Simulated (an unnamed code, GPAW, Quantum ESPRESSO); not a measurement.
# Bands by layer and vacuum level of the (100) face of CsCl-type TiAl (6-atom slab), part 2 of 3

Aim: the bands that angle-resolved photoemission would see on the (100) face of CsCl-type TiAl (6-atom slab), and the vacuum level.

unnamed code, Quantum ESPRESSO 7.5 and GPAW 26.7.0; DFT, LDA, plane-wave PAW, default files, scalar-relativistic (the session's first sound run).

So far, work function, upper face (eV): step 3 (relaxing the atoms) 4.16.

### 4. Bands by layer (continued)

Maxima picked by a test of local sharpness, so broad peaks and shoulders can be missing; peaks within 0.45 eV of a curve's cut are left out. Valence peaks, by row:

```
photon energy (eV)  binding energy (eV)  height (% of the maximum within 13 eV)  main shell  its share (%)
              21.2                  5.1                                   8.371       Ti 3d          88.99
              21.2                  2.2                                   36.25       Ti 3d          96.43
              21.2                 1.05                                   50.28       Ti 3d          98.64
              21.2                 0.15                                     100       Ti 3d          99.36
               100                  5.1                                   7.989       Ti 3d           79.6
               100                 2.25                                   33.94       Ti 3d          91.02
               100                 1.05                                   46.09       Ti 3d          96.64
               100                 0.15                                     100       Ti 3d          98.73
              1487                  5.6                                   54.42       Al 3s          77.14
              1487                    3                                    36.6       Ti 3d          32.09
              1487                 2.25                                   62.25       Ti 3d          45.29
              1487                 1.05                                   56.98       Ti 3d          70.07
              1487                 0.15                                     100       Ti 3d          74.99
              9252                 7.05                                   66.32       Al 3s          52.82
              9252                 6.15                                    98.1       Al 3s           71.8
              9252                  5.7                                     100       Al 3s          80.19
              9252                  4.2                                   54.07       Al 3s          69.25
              9252                 3.15                                   50.07       Ti 4s          55.41
              9252                  2.3                                   59.44       Ti 4s          49.23
              9252                  1.1                                   32.44       Ti 4s          52.88
              9252                 0.15                                    67.1       Ti 4s          72.35
```

From the Fermi level. Table of planar mean, electrostatic potential by z:

```
z (Å)  planar mean, electrostatic potential (eV)
  0.0                                       3.74
  0.5                                       3.57
  1.0                                       3.42
  1.5                                       3.42
  2.0                                       3.42
  2.5                                       3.42
  3.0                                       3.42
  3.5                                       3.41
  4.0                                       3.40
  4.5                                       3.34
  5.0                                       3.15
  5.5                                       2.52
  6.0                                      0.584
  6.5                                      -3.42
  7.0                                      -4.37
  7.5                                      -4.89
  8.0                                      -6.27
  8.5                                      -8.87
  9.0                                      -7.60
  9.5                                      -4.94
 10.0                                      -4.48
 10.5                                      -4.88
 11.0                                      -6.23
 11.5                                      -8.73
 12.0                                      -8.44
 12.5                                      -5.83
 13.0                                      -4.52
 13.5                                      -4.89
 14.0                                      -7.03
 14.5                                      -8.93
 15.0                                      -7.12
 15.5                                      -1.15
 16.0                                       2.17
 16.5                                       3.41
 17.0                                       3.89
 17.5                                       4.07
 18.0                                       4.13
 18.5                                       4.15
 19.0                                       4.16
 19.5                                       4.16
 20.0                                       4.16
 20.5                                       4.16
 21.0                                       4.06
 21.5                                       3.89
```

Shapes are the site's partial DOS without matrix elements, which overweights lines from ligand s bands. Table of intensity by emission energy less the core level's binding energy, zero at the Fermi level; read off at these points; values in % of the unpolarised maximum:

| emission energy less the core level's binding energy (eV) | Ti L-alpha | Al K-beta | Al K-beta, E along x | Al K-beta, E along y | Al K-beta, E along z | Al L2,3 |
| --- | --- | --- | --- | --- | --- | --- |
| -10.50 | 0.196 | 0.856 | 0.888 | 0.888 | 0.793 | 0.975 |
| -10.00 | 0.230 | 1.09 | 1.13 | 1.13 | 1.01 | 1.41 |
| -9.50 | 0.276 | 1.50 | 1.54 | 1.54 | 1.42 | 2.49 |
| -9.00 | 0.348 | 2.38 | 2.41 | 2.41 | 2.31 | 7.22 |
| -8.50 | 0.472 | 4.00 | 4.15 | 4.15 | 3.69 | 14.8 |
| -8.00 | 0.694 | 6.41 | 6.69 | 6.69 | 5.85 | 22.3 |
| -7.50 | 1.10 | 9.67 | 10.0 | 10.0 | 8.94 | 34.0 |
| -7.00 | 1.79 | 13.1 | 14.0 | 14.0 | 11.4 | 42.9 |
| -6.50 | 3.07 | 17.2 | 18.4 | 18.4 | 14.9 | 66.1 |
| -6.00 | 5.48 | 21.8 | 23.5 | 23.5 | 18.6 | 90.7 |
| -5.50 | 9.25 | 24.6 | 26.5 | 26.5 | 20.8 | 98.5 |
| -5.00 | 11.9 | 25.2 | 27.5 | 27.5 | 20.7 | 83.6 |
| -4.50 | 11.4 | 27.2 | 29.1 | 29.1 | 23.2 | 55.9 |
| -4.00 | 11.8 | 35.0 | 35.4 | 35.4 | 34.0 | 38.9 |
| -3.50 | 13.4 | 45.6 | 47.4 | 47.4 | 41.9 | 20.2 |
| -3.00 | 22.9 | 65.3 | 70.8 | 70.8 | 54.2 | 21.2 |
| -2.50 | 37.9 | 88.0 | 89.6 | 89.6 | 84.8 | 21.9 |
| -2.28 | 48.4 | 98.8 | 99.5 | 99.5 | 97.4 | 28.0 |
| -2.17 | 50.5 | 99.8 | 99.3 | 99.3 | 101 | 26.1 |
| -2.00 | 50.5 | 96.3 | 93.5 | 93.5 | 102 | 20.2 |
| -1.50 | 59.7 | 79.6 | 78.8 | 78.8 | 81.0 | 11.3 |
| -1.00 | 71.7 | 57.4 | 56.8 | 56.8 | 58.5 | 8.93 |
| -0.50 | 76.4 | 32.7 | 29.6 | 29.6 | 38.6 | 4.33 |
| -0.18 | 99.2 | 24.1 | 20.8 | 20.8 | 29.5 | 10.9 |
| 0.00 | 69.0 | 18.1 | 15.4 | 15.4 | 21.6 | 6.95 |
| 0.50 | 7.46 | 6.05 | 5.58 | 5.58 | 6.67 | 0.490 |
| 1.00 | 2.92 | 3.39 | 3.25 | 3.25 | 3.60 | 0.389 |

Sums over each group's atoms; left-over states aren't shared out by site. Site centres, by row:

```csv
group,element,shell,occupied states,centre of occupied part (eV),centre up to the window's top (eV)
layer 1,Ti,4s,0.7078,-3.231,-2.39
layer 1,Ti,3d,2.947,-1.269,-0.2947
layer 2,Al,3s,1.003,-5.331,-5.158
layer 2,Al,3p,2.196,-2.945,-2.504
layer 3,Ti,4s,0.6089,-5.434,-4.847
layer 3,Ti,3d,3.171,-1.849,-0.791
middle,Al,3s,0.9498,-5.621,-5.367
middle,Al,3p,2.177,-3.124,-2.704
other layers,Ti,4s,0.5958,-5.537,-4.767
other layers,Ti,3d,3.139,-1.862,-0.6885
other layers,Al,3s,1.121,-5.012,-4.113
other layers,Al,3p,1.902,-2.649,-1.705
```

Window up to 1.0 eV. Shell moments, by row:

```
element  shell  occupied states an atom  centre of occupied part (eV)  rms width of occupied part (eV)  centre up to the window's top (eV)  rms width up to the window's top (eV)
     Ti     4s                   0.6375                        -4.651                            2.761                              -3.834                                  3.151
     Ti    4p*                   0.1593                         -2.47                             2.13                              -1.207                                  2.237
     Ti     3d                    3.086                        -1.669                            1.505                              -0.585                                  1.573
     Al     3s                    1.025                        -5.304                            1.714                              -4.805                                  2.329
     Al     3p                    2.092                        -2.918                            1.787                               -2.29                                  2.114
```

Shapes are the site's partial DOS without matrix elements, which overweights lines from ligand s bands. Emission peaks, by row:

```
                line  energy (eV)  height (%)
          Ti L-alpha         -4.9       11.97
          Ti L-alpha           -1       71.97
          Ti L-alpha         -0.2         100
           Al K-beta         -2.2         100
Al K-beta, E along x        -2.25         100
Al K-beta, E along y        -2.25         100
Al K-beta, E along z        -2.05       102.2
             Al L2,3        -5.65         100
             Al L2,3        -3.15       23.33
             Al L2,3         -2.3       28.16
             Al L2,3        -0.15       11.37
```

Recipe: projected DOS times atomic cross section and asymmetry factor (unpolarised light, 54.7° from the beam), occupied states only, Fermi edge at 77 K, a Lorentzian width of 0.05 eV growing by 0.05 eV per eV of binding energy, and a resolution of 0.15 eV. Each atom is damped by exp[−depth/(λ cos θ)], θ = 0° from the normal, λ from the universal curve. Curves are cut 10 eV under the photon energy, above any shell that the free atom's threshold puts out of reach, or at the lower edge of the window: 10.8 eV at 21.2 eV, 10.8 eV at 100 eV, 10.8 eV at 1486.7 eV and 10.8 eV at 9251.7 eV. A star in tables and legends marks shells that hold the states left over by the projection (1.5 % of the filled ones), a stand-in for orbitals that the files don't project on. Matrix elements of the solid and inelastic losses aren't modelled, nor non-dipole terms, which matter above 3 keV.

Share of each shell in the spectrum's area (%), by photon energy:

```
shell  21.2 eV  100 eV  1486.7 eV  9251.7 eV
Ti 4s      0.6     1.0       17.3       40.3
Ti 3d     96.0    91.8       33.5        2.5
Al 3s      1.6     2.7       38.9       54.4
Al 3p      1.6     4.4        9.2        2.3
```

Regions along c: top from 12.5 to 18.6 Å, middle from 9.4 to 12.4 Å, bottom from 3.0 to 9.4 Å.

States with weight above 0.08 nearest the zero at M of the zone, within the window kept, -8.0 to 1.3 eV (levels that the program groups as degenerate share a row):

```
E (eV)  weight, total  weight, top  weight, middle  weight, bottom
 -4.90           1.00         0.15            0.61            0.24
 -4.01           1.00         0.18            0.22            0.61
 -2.98           2.00         0.75            1.01            0.24
 -2.64           1.00         0.78            0.18            0.04
 -2.52           2.00         0.84            0.76            0.39
 -1.54           2.00         0.02            0.24            1.74
 -1.06           1.00         0.34            0.50            0.17
  0.21           1.00         0.48            0.15            0.37
  0.36           1.00         0.03            0.16            0.81
  0.97           2.00         1.30            0.55            0.15
```

States with weight above 0.08 nearest the zero at Γ of the zone, within the window kept, -8.0 to 1.3 eV (levels that the program groups as degenerate share a row):

| E (eV) | weight, total | weight, top | weight, middle | weight, bottom |
| --- | --- | --- | --- | --- |
| -4.25 | 1.00 | 0.30 | 0.34 | 0.36 |
| -2.48 | 1.00 | 0.30 | 0.22 | 0.48 |
| -1.41 | 1.00 | 0.50 | 0.42 | 0.08 |
| -1.37 | 1.00 | 0.23 | 0.55 | 0.22 |
| -0.96 | 1.00 | 0.33 | 0.07 | 0.60 |
| -0.54 | 1.00 | 0.51 | 0.37 | 0.12 |
| 0.06 | 1.00 | 0.98 | 0.01 | 0.01 |
| 0.21 | 2.00 | 0.60 | 0.97 | 0.43 |
| 0.63 | 1.00 | 0.00 | 0.05 | 0.94 |
| 0.80 | 2.00 | 0.78 | 0.19 | 1.03 |

States with weight above 0.08 nearest the zero at X of the zone, within the window kept, -8.0 to 1.3 eV (levels that the program groups as degenerate share a row):

| E (eV) | weight, total | weight, top | weight, middle | weight, bottom |
| --- | --- | --- | --- | --- |
| -0.88 | 1.00 | 0.26 | 0.41 | 0.34 |
| -0.48 | 1.00 | 0.11 | 0.43 | 0.46 |
| -0.34 | 1.00 | 0.70 | 0.20 | 0.10 |
| -0.26 | 1.00 | 0.68 | 0.11 | 0.21 |
| 0.11 | 1.00 | 0.62 | 0.19 | 0.19 |
| 0.12 | 1.00 | 0.14 | 0.62 | 0.24 |
| 0.42 | 1.00 | 0.17 | 0.17 | 0.67 |
| 0.57 | 1.00 | 0.07 | 0.13 | 0.80 |
| 0.73 | 1.00 | 0.32 | 0.46 | 0.22 |
| 0.76 | 1.00 | 0.75 | 0.21 | 0.04 |

The largest force component on a free atom is 0.010 eV/Å, so the atoms are at rest for these settings too. At the Fermi level the DOS is 7.79 states/eV a cell, and on the broadened curves Ti 3d holds 82 % of the total there.

### 5. Quantum ESPRESSO: self-consistent run

This step: DFT, LDA, plane waves, ultrasoft GBRV pseudopotentials, scalar-relativistic (Quantum ESPRESSO 7.5).

The main run's cell is run in Quantum ESPRESSO, with other potentials, to see which digits hang on the program.

The input, scf.in:

```
&control
  calculation = 'scf'
  prefix = 'pes'
  outdir = './tmp'
  pseudo_dir = './pp'
  tprnfor = .true.
  tefield = .true.
  dipfield = .true.
/
&system
  ibrav = 0
  nat = 6
  ntyp = 2
  ecutwfc = 40.0
  ecutrho = 200.0
  occupations = 'smearing'
  nbnd = 31
  smearing = 'fd'
  degauss = 0.00367
  edir = 3
  emaxpos = 0.98
  eopreg = 0.04
  eamp = 0.0
/
&electrons
  conv_thr = 6e-09
  mixing_beta = 0.3
  electron_maxstep = 120
  mixing_mode = 'local-TF'
/
ATOMIC_SPECIES
Ti 47.8670 ti_lda_v1.4.uspp.F.UPF
Al 26.9815 al_lda_v1.uspp.F.UPF
CELL_PARAMETERS angstrom
 3.179064000 0.000000000 0.000000000
 0.000000000 3.179064000 0.000000000
 0.000000000 0.000000000 21.947660000
ATOMIC_POSITIONS crystal
Ti 1.000000000 1.000000000 0.667085756
Al 0.500000000 0.500000000 0.601664825
Ti 1.000000000 1.000000000 0.532983707
Al 0.500000000 0.500000000 0.463788121
Ti 1.000000000 1.000000000 0.391364364
Al 0.500000000 0.500000000 0.318940607
K_POINTS automatic
12 12 1 0 0 0
```

Run with:

```sh
$ OMP_NUM_THREADS=1 mpirun -n 8 pw.x -nk 8 -in scf.in > scf.out
```

This step gave:

| Quantity | Value |
| --- | --- |
| free energy | -5137.2841 eV |
| Fermi energy | 2.786 eV |

### 6. Quantum ESPRESSO: planar potential

pp.x writes the bare plus Hartree potential and average.x takes its planar mean, whose flat part in the vacuum is the vacuum level.

The input, pp.in:

```
&inputpp
  prefix = 'pes'
  outdir = './tmp'
  filplot = 'v.dat'
  plot_num = 11
/
```

The input, average.in:

```
1
v.dat
1.0
400
3
3.779
```

Run with:

```sh
$ OMP_NUM_THREADS=1 pp.x -in pp.in > pp.out
$ OMP_NUM_THREADS=1 average.x < average.in > average.out
```

Numbers from this step:

| Property | Result |
| --- | --- |
| work function, upper face | 4.170 eV |
| work function, lower face | 3.437 eV |

The planar mean, electrostatic potential oscillates, so the rows of the table below give means over windows of 0.5 Å about each position, cut where the curve ends. Its maxima inside the range that stand out by 2 % of the span (Å: eV): 7.74: -4.70, 9.44: -4.74, 10.86: -5.46, 12.51: -5.51, 13.83: -6.22. Its minima: 7.02: -9.22, 8.61: -13.8, 10.21: -9.22, 11.69: -13.9, 13.22: -9.17, 14.60: -13.8.

From the Fermi level. The planar mean, electrostatic potential by z; means over each step:

```
z (Å)  planar mean, electrostatic potential (eV)
  0.0                                       3.70
  0.5                                       3.47
  1.0                                       3.44
  1.5                                       3.44
  2.0                                       3.44
  2.5                                       3.44
  3.0                                       3.43
  3.5                                       3.43
  4.0                                       3.41
  4.5                                       3.35
  5.0                                       3.15
  5.5                                       2.49
  6.0                                      0.487
  6.5                                      -4.60
  7.0                                      -8.79
  7.5                                      -6.19
  8.0                                      -6.93
  8.5                                      -13.0
  9.0                                      -9.49
  9.5                                      -5.32
 10.0                                      -8.36
 10.5                                      -7.68
 11.0                                      -6.49
 11.5                                      -12.3
 12.0                                      -11.2
 12.5                                      -6.10
 13.0                                      -8.26
 13.5                                      -7.94
 14.0                                      -7.46
 14.5                                      -12.8
 15.0                                      -9.38
 15.5                                      -1.24
 16.0                                       2.12
 16.5                                       3.39
 17.0                                       3.88
 17.5                                       4.07
 18.0                                       4.14
 18.5                                       4.16
 19.0                                       4.17
 19.5                                       4.17
 20.0                                       4.17
 20.5                                       4.17
 21.0                                       4.17
 21.5                                       4.12
```

(Continued in part 3 of 3.)

[Logs are printed without paths, hosts, clocks, repeated set-up lines and the standing remarks that a program may print on its own settings, such as how far it seeks lower states.]

[Hosts, paths, dates, database ids (printed as entryN), source tags and the programs' standing remarks are cut or masked in the printed files.]

[Maps of the electrostatic potential energy from the unnamed code leave out the sawtooth potential of an applied field or a dipole correction, so their vacuum need not be flat; work functions include it.]
